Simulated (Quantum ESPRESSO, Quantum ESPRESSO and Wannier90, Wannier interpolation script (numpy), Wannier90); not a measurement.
## Strain and the Hall conductivities of FeNi

Aim: follow the Hall conductivities of FeNi as the cell is strained.

Calculated with Quantum ESPRESSO and Wannier90; PBE, plane waves, spinors with spin–orbit coupling; Wannier interpolation.

### Step 1. Starting point

Symmetry: P4/mmm, No. 123, tetragonal system. Conventional cell: a = 2.533 Å, b = 2.533 Å, c = 3.582 Å, α = 90.00°, β = 90.00°, γ = 90.00°. Fe has 8 Ni at 2.53 Å and 4 Fe at 2.53 Å nearest. Nearest to Ni lie 8 Fe at 2.53 Å and 4 Ni at 2.53 Å. Farther neighbours are not listed.

The cell is taken from the Crystallography Open Database. 

### Step 2. SCF on spinors, Quantum ESPRESSO

Without spin–orbit coupling the anomalous Hall conductivity of a collinear magnet vanishes, so the run uses two-component states. It also sets the energy scale for the windows of the Wannier step. With the coupling on, the direction of the moments lowers the symmetry and decides which components may be finite.

Starting order: parallel moments, majority spin along (0.00, 0.00, 1.00).

File scf.in:

```
&control
  calculation = 'scf', prefix = 'w', outdir = './tmp', pseudo_dir = './pseudo'
/
&system
  ibrav = 0, nat = 2, ntyp = 2
  ecutwfc = 83
  occupations = 'smearing', smearing = 'fd', degauss = 0.003675
  nbnd = 55
  noncolin = .true., lspinorb = .true.
  starting_magnetization(1) = 0.262, angle1(1) = 0.0000, angle2(1) = 0.0000
  starting_magnetization(2) = 0.083, angle1(2) = 0.0000, angle2(2) = 0.0000
/
&electrons
  conv_thr = 1e-09, mixing_beta = 0.4, mixing_mode = 'plain', electron_maxstep = 100
/
CELL_PARAMETERS angstrom
 2.53300000 0.00000000 0.00000000
 0.00000000 2.53300000 0.00000000
 0.00000000 0.00000000 3.58200000
ATOMIC_SPECIES
 Fe 1.0 Fe.upf
 Ni 1.0 Ni.upf
ATOMIC_POSITIONS crystal
 Fe 0.00000000 0.00000000 0.00000000
 Ni 0.50000000 0.50000000 0.50000000
K_POINTS automatic
 8 8 6 0 0 0
```

Run with:

```sh
$ OMP_NUM_THREADS=1 mpirun -n 4 pw.x -nk 4 -in scf.in > scf.out
```

What it wrote:

```text
[excerpt: banner, timings and solver notes left out]
Program PWSCF v.7.5 starts
     bravais-lattice index     =            0
     lattice parameter (alat)  =       4.7867  a.u.
     unit-cell volume          =     155.0931 (a.u.)^3
     number of atoms/cell      =            2
     number of atomic types    =            2
     number of electrons       =        34.00
     number of Kohn-Sham states=           55
[...]
Called by *egterg:
     Called by h_psi:
                                        0.00s GPU  (     661 calls)
     General routines
     Parallel routines
=------------------------------------------------------------------------------=
   JOB DONE.
=------------------------------------------------------------------------------=
=------------------------------------------------------------------------------=
   JOB DONE.
=------------------------------------------------------------------------------=
[key lines of the parts left out:]
total magnetization       =    -0.00     0.00     3.40 Bohr mag/cell
!    total energy              =    -586.19191205 Ry
the Fermi energy is    18.0052 ev
convergence has been achieved in  13 iterations
```

The job ended after 83 s (4 MPI ranks of Intel Xeon at 2.70GHz, shared host; 5.5 min of CPU time).

This step gave:

```
Fermi energy           : 18.01 eV
magnetization          : 0, 0, 3.4 μB
absolute magnetization : 3.71 μB
```

The run ends ferromagnetic, in the typed pattern.

### Step 3. States on the Wannier mesh

This interface needs every point of a uniform mesh, without symmetry, and many empty states for the outer window.

File nscf.in:

```
&control
  calculation = 'nscf', prefix = 'w', outdir = './tmp', pseudo_dir = './pseudo', verbosity = 'low'
/
&system
  ibrav = 0, nat = 2, ntyp = 2
  ecutwfc = 83
  occupations = 'smearing', smearing = 'fd', degauss = 0.003675
  nbnd = 90
  noncolin = .true., lspinorb = .true.
  starting_magnetization(1) = 0.262, angle1(1) = 0.0000, angle2(1) = 0.0000
  starting_magnetization(2) = 0.083, angle1(2) = 0.0000, angle2(2) = 0.0000
  nosym = .true., noinv = .true.
/
&electrons
  conv_thr = 1e-09, mixing_beta = 0.4, mixing_mode = 'plain', electron_maxstep = 100, diago_full_acc = .true.
/
CELL_PARAMETERS angstrom
 2.53300000 0.00000000 0.00000000
 0.00000000 2.53300000 0.00000000
 0.00000000 0.00000000 3.58200000
ATOMIC_SPECIES
 Fe 1.0 Fe.upf
 Ni 1.0 Ni.upf
ATOMIC_POSITIONS crystal
 Fe 0.00000000 0.00000000 0.00000000
 Ni 0.50000000 0.50000000 0.50000000
K_POINTS crystal
100
 0.0000000000 0.0000000000 0.0000000000 0.01000000
 0.0000000000 0.0000000000 0.2500000000 0.01000000
 0.0000000000 0.0000000000 0.5000000000 0.01000000
 ... (the rest of the uniform mesh)
```

Run with:

```sh
$ OMP_NUM_THREADS=1 mpirun -n 4 pw.x -nk 4 -in nscf.in > nscf.out
```

What it wrote:

```text
[excerpt: banner, timings and solver notes left out]
[banner, memory and clock lines left out]
     bravais-lattice index     =            0
     lattice parameter (alat)  =       4.7867  a.u.
     unit-cell volume          =     155.0931 (a.u.)^3
     number of atoms/cell      =            2
     number of atomic types    =            2
     number of electrons       =        34.00
     number of Kohn-Sham states=           90
     kinetic-energy cutoff     =      83.0000  Ry
     charge density cutoff     =     332.0000  Ry
[...]
new r_m :   0.4125 (alat units)  1.9744 (a.u.) for type    2
     The potential is recalculated from file :
     ./tmp/w.save/charge-density
     Starting wfcs are   40 randomized atomic wfcs +   50 random wfcs
     Band Structure Calculation
     End of band structure calculation
     Number of k-points >= 100: set verbosity='high' to print the bands.
     the Fermi energy is    18.0842 ev
     (compare with:    18.0052 eV, computed in scf)
     XML data file, pseudopotentials, collected wavefunctions
                                        0.00s GPU  (     912 calls)
                                        0.00s GPU  (     912 calls)
```

It took 99 s on 4 MPI ranks.

### Step 4. Overlaps, projections and spin matrices

Overlaps between neighbouring points give spreads and the position operator; the spin matrices serve the spin current.

File pw2wan.in:

```
&inputpp
  outdir = './tmp', prefix = 'w', seedname = 'w'
  write_mmn = .true., write_amn = .true., write_spn = .true., spn_formatted = .true.
/
```

Run with:

```sh
$ OMP_NUM_THREADS=1 mpirun -n 4 pw2wannier90.x -in pw2wan.in > pw2wannier90.out
```

What it wrote:

```text
[excerpt: banner, timings and solver notes left out]
[banner, memory and clock lines left out]
     Reading nscf_save data
     ./tmp/w.save/
     IMPORTANT: XC functional enforced from input :
     Exchange-correlation= PBE
                           (   1   4   3   4   0   0   0)
     Any further DFT definition will be discarded
     Please, verify this is what you really want
     Reading collected, re-writing distributed wavefunctions
      Spin CASE ( non-collinear )
  Wannier mode is: standalone
  -----------------
  *** Reading nnkp
  -----------------
[...]
0.000000    0.000000    0.000000  1  1  1    1.000000
[... cut ...]
  *** Compute  A projections
  Number of local k points =      100
  AMN calculated
  ---------------
  *** Compute  M
  ---------------
  Number of local k points =      100
  MMN calculated
  ------------------
  *** Compute  Spin
  ------------------
  Number of local k points =      100
  SPIN calculated
  *** Orbital terms are not computed
  *** SHC terms are not computed
  ----------------
  *** Write bands
  ----------------
  *** Plot info is not printed
  *** Parity info is not printed
  ------------
  *** Stop pp
  ------------
     Internal routines:
     Internal routines:
```

Wall time 34 s (4 MPI ranks); 2.2 min of CPU time.

### Step 5. Wannier90

The subspace is chosen for smoothness across the zone with the frozen states kept; with no localisation steps the functions are the projections of the trial orbitals on that subspace.

File w.win:

```
num_wann = 36
num_bands = 74
exclude_bands = 1-16
dis_win_max = 69.99
dis_froz_max = 21.01
dis_num_iter = 40
dis_conv_tol = 1e-7
dis_mix_ratio = 0.8
num_iter = 0
conv_tol = 1e-6
conv_window = 4
num_print_cycles = 50
guiding_centres = true
spinors = true
spn_formatted = true
write_u_matrices = true
begin projections
f=0.000000,0.000000,0.000000:s;p;d
f=0.500000,0.500000,0.500000:s;p;d
end projections
begin unit_cell_cart
ang
 2.53300000 0.00000000 0.00000000
 0.00000000 2.53300000 0.00000000
 0.00000000 0.00000000 3.58200000
end unit_cell_cart
begin atoms_frac
Fe 0.00000000 0.00000000 0.00000000
Ni 0.50000000 0.50000000 0.50000000
end atoms_frac
mp_grid = 5 5 4
begin kpoints
 0.0000000000 0.0000000000 0.0000000000
 0.0000000000 0.0000000000 0.2500000000
 0.0000000000 0.0000000000 0.5000000000
 ... (the rest of the uniform mesh)
end kpoints
```

Run with:

```sh
$ OMP_NUM_THREADS=1 mpirun -n 4 wannier90.x w > wannier90.out
```

What it wrote:

```text
[excerpt: banners, tables of k-points and intermediate centres left out]
                                    SYSTEM
                                    ------
                              Lattice Vectors (Ang)
                    a_1     2.533000   0.000000   0.000000
                    a_2     0.000000   2.533000   0.000000
                    a_3     0.000000   0.000000   3.582000
                   Unit Cell Volume:      22.98243  (Ang^3)
                        Reciprocal-Space Vectors (Ang^-1)
                    b_1     2.480531   0.000000   0.000000
[...]
 All done: wannier90 exiting
```

Wannier90's subspace iteration was stopped at its cap, which is common practice; the check of the interpolation is the first test of the model.

This step gave:

| Item | Value |
| --- | --- |
| gauge-invariant spread | 18.64 Å² |
| diagonal spread | 1.11e-5 Å² |
| off-diagonal spread | 15.65 Å² |
| total spread | 34.28 Å² |

Interpolated by postw90 (geninterp) along a path through the zone, the model misses the run's bands near the Fermi energy by 19 meV r.m.s. (236 meV at most).

### Step 6. Sums over the zone

Now the model is summed over the zone. Several meshes show the convergence; the finer ones use the symmetry of the state to skip equivalent points.

A script takes Wannier90's subspace and gauge as they are, with no iterations of its own, and reads the exact spin matrices. Pairs of states closer than 0.02 eV are damped in the spin and orbital sums (the key broadening serves the optics alone). Meshes are rounded to multiples of the Wannier mesh, and the results are averaged over the point group, which imposes its zeros and equalities. Vectors are given as (σ_yz, σ_zx, σ_xy). The axis is that of the majority spin, which the programs print as a positive magnetization (up less down electrons); the magnetic moment of electrons points against their spin, so papers that count along it give the other sign.

File berry.in:

```
seed = w
model = wannier90
reduce_mesh = true
fermi_energy = 18.00524
temperature = 200
threads = 4
electrons = 18
moments = 0.000 0.000 2.785  -0.000 -0.000 0.711
meshes = 30 30 24  65 65 52  95 95 76
outer_window = 9.05 69.99
frozen_window = 9.05 21.01
broadening = 0.05
plane = -0.5 -0.5 -0.0  1 0 0  0 1 0
plane_points = 61
node_window = 0.2
node_mesh = 14
```

Run with:

```sh
$ python berry.py berry.in
```

What it wrote:

```text
Wannier interpolation of Berry-phase quantities

 bands 74, functions 36, k-points 100 (5 5 4), neighbours 6
 states in the outer window: 64 to 73; frozen: 20 to 24
 subspace: Omega_I = 18.6381 A^2 [...]; least singular value of the projections 2.64e-01; [...]; share on the trial orbitals 0.9797
 total spread 34.2847 A^2
   n      centre (A)                     spread (A^2)
   1    0.0000    0.0000    0.0000     1.6095
   2    0.0000    0.0000    0.0000     1.6176
   3    0.0000    0.0000    0.0000     1.5501
   4    0.0000    0.0000    0.0000     1.5691
   5    0.0000    0.0000    0.0000     1.5158
   6    0.0000    0.0000    0.0000     1.5454
[...]
sums are averaged over 16 operations of the point group (8 with time reversal)
 Fermi level of the model for 18 electrons at 200 K: 18.0685 eV (+63 meV from the typed one)
 model ready after 20 s

 anomalous Hall conductivity at the Fermi level (S/cm)
   mesh            T = 0: yz          zx          xy    |  T: yz          zx          xy       seconds   points summed
   30   30   24          0.0         0.0      -160.0  |         0.0         0.0      -102.8      29.9     21600
   65   65   52          0.0         0.0      -191.4  |         0.0         0.0      -127.5      23.6     19600
   95   95   76          0.0         0.0       -95.0  |         0.0         0.0      -143.3      71.7     55000
 mesh 30 30 24: spin Hall z:xy x:yz y:zx     125.6     168.4     239.6; orbital    1298.9    1789.3    1500.8; Nernst   0.000   0.000  -0.761
 mesh 65 65 52: spin Hall z:xy x:yz y:zx     119.3     305.9     208.1; orbital    1296.2    1826.4    1509.8; Nernst   0.000   0.000  -0.632
 mesh 95 95 76: spin Hall z:xy x:yz y:zx     119.0     250.4     199.8; orbital    1295.2    1815.1    1511.9; Nernst   0.000   0.000  -0.316
 largest part removed by the averaging on the shifted mesh 30 30 24 (noise of model and mesh): ahc 9, shc 99, ohc 52

 at the Fermi level, T = 200 K: states below 18.000, density of states 1.317 /eV a cell
 anomalous Nernst conductivity yz zx xy (A/(m K)):     0.000     0.000    -0.316
 plasma energies xx yy zz (eV):    6.620    6.620    6.218
 spin moment of the model (muB):    0.000    0.000    3.358
 orbital moment about the atoms (muB):   0.0000   0.0000   0.1084
 spin Hall conductivity ((hbar/e) S/cm); rows current, columns field
   x         0.0        0.0        0.0
             0.0        0.0      250.4
             0.0     -199.8        0.0
   y         0.0        0.0     -250.4
             0.0        0.0        0.0
           199.8        0.0        0.0
   z         0.0      119.0        0.0
          -119.0        0.0        0.0
             0.0        0.0        0.0
 orbital (atom-centred) Hall conductivity ((hbar/e) S/cm); rows current, columns field
   x         0.0        0.0        0.0
             0.0        0.0     1815.1
             0.0    -1511.9        0.0
   y         0.0        0.0    -1815.1
             0.0        0.0        0.0
          1511.9        0.0        0.0
   z         0.0     1295.2        0.0
         -1295.2        0.0        0.0
             0.0        0.0        0.0
[...]
curvature map on 61 x 61 points: largest |Omega| x y z (A^2)        0.0        0.0       21.7

 touching points of neighbouring bands within 0.2 eV: 4 found (8 s; the search isn't exhaustive)
    k (fractional)              lower band  E-EF (eV)  Chern number
  -0.4977  -0.1374   0.0000       17      -0.014 line or unresolved
  -0.1374  -0.4977   0.0000       17      -0.014 line or unresolved
   0.4711   0.1442   0.0000       17       0.025 line or unresolved
   0.1442   0.4711   0.0000       17       0.025 line or unresolved

 done after 160 s
```

The job ended after 2.7 min (4 threads; peak memory 0.45 GiB; 8.9 min of CPU time).

Counting electrons on the dense mesh moves the Fermi energy by +63 meV from the typed one; the mesh and smearing of the self-consistent run and the miss of the model all enter. All sums of the script use the moved value.

The model follows the run's bands within 1.5 eV of the Fermi energy to 19 meV r.m.s. and 236 meV at worst, inside the 50 and 400 meV that were set as limits.

On the meshes from coarse to fine the Hall conductivity along the spin axis at 200 K reads -103, -127 and -143 S/cm. The last step changes it by about 11 %, so the sum is not converged.

On the meshes from coarse to fine the spin Hall component z:xy at 200 K reads 126, 119 and 119 (hbar/e) S/cm. The last step changes it by under 1 %, so at the Fermi energy the sum has settled for this model.

T = 200 K, mesh [95, 95, 76]. Anomalous Hall conductivity, xy against shift of the Fermi energy, zero at the neutral filling:

```csv
shift of the Fermi energy (eV),"anomalous Hall conductivity, xy (S/cm)"
-1.50,-109
-1.40,547
-1.35,615
-1.25,-42.4
-1.20,-613
-1.10,-2743
-1.00,-3138
-0.95,-2709
-0.85,-2306
-0.75,-903
-0.70,-613
-0.60,-726
-0.55,-801
-0.45,-752
-0.35,-503
-0.30,-381
-0.20,-268
-0.10,-209
-0.05,-182
0.00,-143
0.05,-115
0.10,-111
0.20,-98.8
0.30,-39.3
0.35,-32
0.45,84.7
0.55,313
0.60,382
0.70,486
0.75,556
0.85,473
0.95,-111
1.00,-259
1.10,337
1.20,505
1.25,391
1.35,-165
1.40,-252
1.50,76
```

T = 200 K, mesh [95, 95, 76]. Table of spin Hall conductivity, z:xy by shift of the Fermi energy, zero at the neutral filling:

```csv
shift of the Fermi energy (eV),"spin Hall conductivity, z:xy ((hbar/e) S/cm)"
-1.50,-361
-1.40,76
-1.35,338
-1.25,406
-1.20,524
-1.10,1060
-1.00,805
-0.95,535
-0.85,599
-0.75,592
-0.70,471
-0.60,283
-0.55,202
-0.45,168
-0.35,163
-0.30,161
-0.20,143
-0.10,127
-0.05,122
0.00,119
0.05,112
0.10,104
0.20,91.7
0.30,80.2
0.35,78.4
0.45,92.5
0.55,182
0.60,216
0.70,292
0.75,348
0.85,348
0.95,14.7
1.00,-72.6
1.10,195
1.20,274
1.25,217
1.35,-17.2
1.40,-68.9
1.50,66.5
```

### Step 7. The state with spin–orbit coupling, Quantum ESPRESSO

The cell is changed (volume strain +0.030, counted from the unstrained cell), and the chain is run anew.

Starting order: parallel moments, majority spin along (0.00, 0.00, 1.00).

The cell differs from the one that the last finished run ended in (a 2.533 → 2.558 Å, b 2.533 → 2.558 Å, c 3.582 → 3.617 Å).

Edit scf.in of step 2 so:

```diff
@@ -16,5 +16,5 @@
 CELL_PARAMETERS angstrom
- 2.53300000 0.00000000 0.00000000
- 0.00000000 2.53300000 0.00000000
- 0.00000000 0.00000000 3.58200000
+ 2.55808084 0.00000000 0.00000000
+ 0.00000000 2.55808084 0.00000000
+ 0.00000000 0.00000000 3.61746765
 ATOMIC_SPECIES
```

Run with:

```sh
$ OMP_NUM_THREADS=1 mpirun -n 4 pw.x -nk 4 -in scf.in > scf.out
```

What it wrote:

```text
[excerpt: banner, timings and solver notes left out]
[banner, memory and clock lines left out]
     bravais-lattice index     =            0
     lattice parameter (alat)  =       4.8341  a.u.
     unit-cell volume          =     159.7459 (a.u.)^3
     number of atoms/cell      =            2
     number of atomic types    =            2
     number of electrons       =        34.00
[...]
xc contribution           =     -78.37921642 Ry
     ewald contribution        =    -388.30468067 Ry
     total magnetization       =     0.00     0.00     3.43 Bohr mag/cell
     absolute magnetization    =     3.76 Bohr mag/cell
     convergence has been achieved in  13 iterations
     XML data file, charge density, pseudopotentials, collected wavefunctions
                                        0.00s GPU  (     683 calls)
                                        0.00s GPU  (     683 calls)
[key lines of the parts left out:]
!    total energy              =    -586.19067148 Ry
the Fermi energy is    17.3851 ev
```

Wall time 79 s (4 MPI ranks).

Numbers from this step:

```yaml
fermi_energy: 17.39 eV
magnetization: 0, 0, 3.43 μB
absolute_magnetization: 3.76 μB
```

The run ends ferromagnetic, in the typed pattern.

### Step 8. Wannier90

Wannier90 is run for this member, with no localisation steps.

Edit w.win of step 5 so:

```diff
@@ -3,4 +3,4 @@
 exclude_bands = 1-16
-dis_win_max = 69.99
-dis_froz_max = 21.01
+dis_win_max = 68.28
+dis_froz_max = 20.39
 dis_num_iter = 40
@@ -22,5 +22,5 @@
 ang
- 2.53300000 0.00000000 0.00000000
- 0.00000000 2.53300000 0.00000000
- 0.00000000 0.00000000 3.58200000
+ 2.55808084 0.00000000 0.00000000
+ 0.00000000 2.55808084 0.00000000
+ 0.00000000 0.00000000 3.61746765
 end unit_cell_cart
```

Run with:

```sh
$ OMP_NUM_THREADS=1 mpirun -n 4 wannier90.x w > wannier90.out
```

What it wrote:

```text
[excerpt: banners, tables of k-points and intermediate centres left out]
                                    SYSTEM
                                    ------
                              Lattice Vectors (Ang)
                    a_1     2.558081   0.000000   0.000000
                    a_2     0.000000   2.558081   0.000000
                    a_3     0.000000   0.000000   3.617468
                   Unit Cell Volume:      23.67190  (Ang^3)
                        Reciprocal-Space Vectors (Ang^-1)
                    b_1     2.456211   0.000000   0.000000
[...]
 All done: wannier90 exiting
```

Hardware: 4 MPI ranks.

Wannier90's subspace iteration was stopped at its cap, which is common practice; the check of the interpolation is the first test of the model.

Numbers from this step:

```yaml
gauge_invariant_spread: 18.84 Å²
diagonal_spread: 1.17e-5 Å²
off_diagonal_spread: 15.75 Å²
total_spread: 34.60 Å²
```

Interpolated by postw90 (geninterp) along a path through the zone, the model misses the run's bands near the Fermi energy by 19 meV r.m.s. (221 meV at most).

(Part 1 of 2 ends here.)

[Logs and program files are shortened in this print: banners, set-up blocks, solver, clock and traceback lines can be left out without a mark of their own.]

[Logs are printed without paths, hosts, clocks, repeated set-up lines and the standing remarks that a program may print on its own settings, such as how far it seeks lower states.]

[Hosts, paths, dates, database ids (printed as entryN), source tags and the programs' standing remarks are cut or masked in the printed files.]

[Where a cell is said to come from a database of computed structures, the database is the Materials Project.]

[Lattice constants of own cells that a recipe calls measured were typed without a cited source.]
